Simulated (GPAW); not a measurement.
# Sapphire (α-Al₂O₃): extending a computed refractive index towards the ultraviolet with one oscillator

## Problem

The R-3c phase of Al₂O₃ is corundum, known as sapphire when it is a clear single crystal. It serves as a window material from the ultraviolet to the mid-infrared. A designer who has the index at two photon energies often needs it at a third, nearer the absorption edge. For short pulses the group index is needed as well, since it sets the delay in the window.

The electric field lies in the xy plane, perpendicular to the threefold axis, so the index is that of the ordinary ray. The two values of ε₁ to be fitted are computed, not measured.

| quantity | symbol | value | unit | origin |
| --- | --- | --- | --- | --- |
| origin of the cell | cell | measured (diffraction) | – | structure |
| k-point mesh of the calculation | k | 6×6×6 | – | setting of the run |
| Lorentzian broadening of the spectrum | η | 0.1 | eV | setting of the run |
| least direct gap | E_g^dir | 6.168 | eV | computed [1] |
| first photon energy | E_a | 1.533 | eV | chosen condition |
| ε₁ there | ε_a | 3.2177 | – | computed [2] |
| second photon energy | E_b | 3.085 | eV | chosen condition |
| ε₁ there | ε_b | 3.3376 | – | computed [2] |
| photon energy of the prediction | E_c | 4.95 | eV | chosen condition |
| static constant in the RPA with local fields | ε_LF | 3.077 | – | computed [2] |
| wavelength of a measurement | λ_m | 532 | nm | condition of the measurement |

[1] Computed: GPAW 26.7.0, DFT, PBE, plane-wave PAW (GPAW data sets), scalar-relativistic, ground state.

[2] Computed: GPAW 26.7.0, DFT, PBE, plane-wave PAW (GPAW data sets), scalar-relativistic, linear-response TDDFT, optical limit.

Constants: hc = 1239.8 eV nm.

(a) Derive a one-oscillator formula for the index below the edge, and the group index that follows from it.

(b) Evaluate the two oscillator constants from ε_a and ε_b. Find the static limit of n², the index and group index at E_c, and the index at λ_m.

(c) Compare these with the full computed spectrum and with a measurement.

(d) Judge which errors belong to the oscillator and which to the spectrum it was fitted to.

## Solution

### (a) From the absorption spectrum to one oscillator

The Kramers–Kronig relation ties the real part of the dielectric function to the absorption ε₂. Below the edge ε₂ = 0, so n² = ε₁ and

n² − 1 = (2/π) ∫ E′ ε₂(E′) dE′ / (E′² − E²)

Only electronic transitions are included. The main approximation is to gather the whole absorption into one sharp line, ε₂ = (π/2) E_d δ(E′ − E₀). The integral then gives the form of Wemple and DiDomenico:

n² − 1 = E_d E₀ / (E₀² − E²)

Its reciprocal is a straight line in E²:

y = 1/(n² − 1) = y₀ − sE², with y₀ = E₀/E_d and s = 1/(E₀E_d)

Two points fix the line, and

E₀ = √(y₀/s), E_d = 1/√(y₀s)

Expanding both the integral and the oscillator to order E² shows what E₀ means. In the low-energy limit

E₀² = M₋₁/M₋₃, with M₋ₖ = (2/π) ∫ ε₂ E′⁻ᵏ dE′

E₀² is thus a mean of E′² with weight ε₂/E′³. It describes the whole absorption band and is not the gap.

Differentiating the line gives the group index:

n_g = n + E dn/dE = n + (n² − 1)² sE²/n

### (b) The numbers

The two ordinates are

y_a = 1/(3.2177 − 1) = 0.45092

y_b = 1/(3.3376 − 1) = 0.42779

They differ by 0.02313, while E_b² − E_a² = 3.085² − 1.533² = 7.167 eV². Hence

s = 0.02313/7.167 = 0.003227 eV⁻²

y₀ = 0.45092 + 0.003227 × 1.533² = 0.45850

Because s comes from a small difference, it carries only about three figures, and so does E₀:

E₀ = √(0.45850/0.003227) = 11.9 eV

E_d = 1/√(0.45850 × 0.003227) = 26.0 eV

The oscillator lies at 11.9/6.168 = 1.93 times the least direct gap.

At zero photon energy

n²(0) = 1 + 1/0.45850 = 3.181

The prediction at E_c = 4.95 eV belongs to the wavelength 1239.8/4.950 = 250.5 nm. There sE_c² = 0.07907, and

y_c = 0.45850 − 0.07907 = 0.3794

n_c = √(1 + 1/0.3794) = 1.907

For the group index, (n_c² − 1)² s = 0.02243 eV⁻², so

n_g = 1.907 + 0.02243 × 4.950²/1.907 = 2.195

At λ_m = 532 nm the photon energy is 1239.8/532.0 = 2.330 eV, its square is 5.431 eV², and sE² = 0.01753. Then

y_m = 0.45850 − 0.01753 = 0.4410

n_m = √(1 + 1/0.4410) = 1.808

### (c) Comparison

| quantity | this estimate | held against | unit | estimate less reference |
| --- | --- | --- | --- | --- |
| index at the third energy, against the root of the computed ε₁ | 1.907 | 1.916 (a) | – | −0.0090 (−0.5 %) |
| group index, against a centred difference of the computed index curve | 2.195 | 2.276 (a) | – | −0.081 (−3.6 %) |
| static limit, against the computed ε∞ (independent particles) | 3.181 | 3.182 (a) | – | −0.0010 (−0.0 %) |
| oscillator energy, beside the highest peak of the computed ε₂ (a related, not identical, quantity) | 11.9 | 11.23 (a) | eV | +0.67 (+6.0 %) |
| index, against measurement (at 532 nm, isotropic polycrystal average) | 1.808 | 1.767 (b) | – | +0.041 (+2.3 %) |

(a) Full calculation, as in [2].

(b) Measured: "Acoustic Phonon Dispersion Engineering in Bulk Crystals via Incorporation of Dopant Atoms" (2018, arXiv:1803.08954); prism coupling; transparent dense polycrystal made by CAPAD; polycrystalline ceramic, birefringence not resolved; same value given for undoped and Nd-doped samples.

The first three references come from the same computed spectrum as the two inputs, so they test the oscillator's shape and not the physics of sapphire. The agreement of the static limit is a weak test even of that: the extrapolation from E_a to zero moves y by only 0.00758, so the input nearly holds the answer.

The peak of ε₂ is a related quantity, not the same one. Since E₀² is a weighted mean of E′², an E₀ above the peak shows that appreciable absorption lies at still higher energies.

### (d) Where the errors come from

**The oscillator.** Its shortfall near the edge has a sign that can be proved. Let Aₖ = (2/π) ∫ E′ε₂ dE′/(E′² − E²)ᵏ, so that n² − 1 = A₁. Differentiating 1/A₁ twice with respect to E² gives

d²y/d(E²)² = −2(A₁A₃ − A₂²)/A₁³ ≤ 0

The inequality is that of Cauchy and Schwarz, and it holds because ε₂ is nowhere negative. The true curve of y therefore bends downwards, and a straight line through two of its points lies above it outside the fitted interval. Too large a y means too small an index. Physically, the transitions just above the edge gain weight as the photon energy approaches them, and a single line at E₀ cannot follow.

The group index suffers more because it contains the slope, which the straight line also makes too shallow. At 4.95 eV the index is short by 0.5 %, but the group index by 3.6 %. The fit is good enough for a first estimate of refraction there, and less so for pulse delay.

**The spectrum.** The 532 nm point lies between the two fitted energies, where the oscillator is little more than an interpolation. The excess of 0.041 over the measured index must therefore come almost wholly from elsewhere.

Only one contribution can be put in figures here: that of local fields, the microscopic variation of the field within the cell, which the fitted spectrum leaves out. Including them lowers the computed static constant from 3.182 to 3.077. Since a change in n is the change in ε divided by 2n, this takes roughly 0.03 off the index, if the static correction is carried over to 532 nm.

The remaining 0.01 or so cannot be assigned to a single cause. The semilocal gap is too small, which raises the computed index. Two omissions lower it. One is the attraction between electron and hole. The other is the set of transitions to high empty bands: the calculation includes only a limited number of these bands, and each missing transition would add to ε₁ below the edge. It would also raise E₀ and E_d. No calculation with more bands is given here, so the size of this shortfall is unknown, and nothing shows it to be smaller than the remainder. The 0.01 is therefore a net figure for errors of both signs and does not measure any one of them.

The measurement has limits of its own. It was made on a dense polycrystalline ceramic and averages over crystal directions, whereas the calculation is for the ordinary ray. Sapphire's ordinary index is slightly the higher of the two, which accounts for a little of the excess. The source gives the same value for undoped and Nd-doped samples, so its last digit should not be pressed.

## Range of validity

- **Photon energy.** The formula holds between the lattice vibrations and the absorption edge. Towards the infrared the polar lattice lowers the index, and a second, low-energy oscillator is needed. Near the edge the full integral over ε₂ takes over, with excitons included; above it, absorption makes the index complex. The real edge lies higher than the computed one, which by itself makes real sapphire disperse less at 250.5 nm than these constants say.
- **Temperature.** The form survives heating, but the edge and the density shift, so E₀ and E_d must be refitted.
- **Doping.** Dilute ions can add weak absorption lines or bands inside the gap. Close to such a feature its own dispersion must be added.
- **Size and intensity.** The crystal must be thick enough to have bulk electronic states, and the light weak enough for linear response. In intense pulses the index also depends on intensity.
- **Direction.** A field along the threefold axis needs its own pair of constants.

Wall times in the study that this comes from, which may hold more runs than are used here (GPAW, PBE, Al2O3, 10 atoms, k-mesh 6×6×6, cutoff 450 eV), all on 1 thread of Arm Neoverse V2, shared host:

| run | local-field cutoff | wall time |
| --- | --- | --- |
| SCF | – | 54 s |
| states at fixed density | – | 2 min |
| dielectric function | 60 eV | 28 s |

Each time is that of one step. Some steps read the files of earlier runs, which need not all be listed here.

[Starting structures of one or more of these runs were taken from the Crystallography Open Database.]
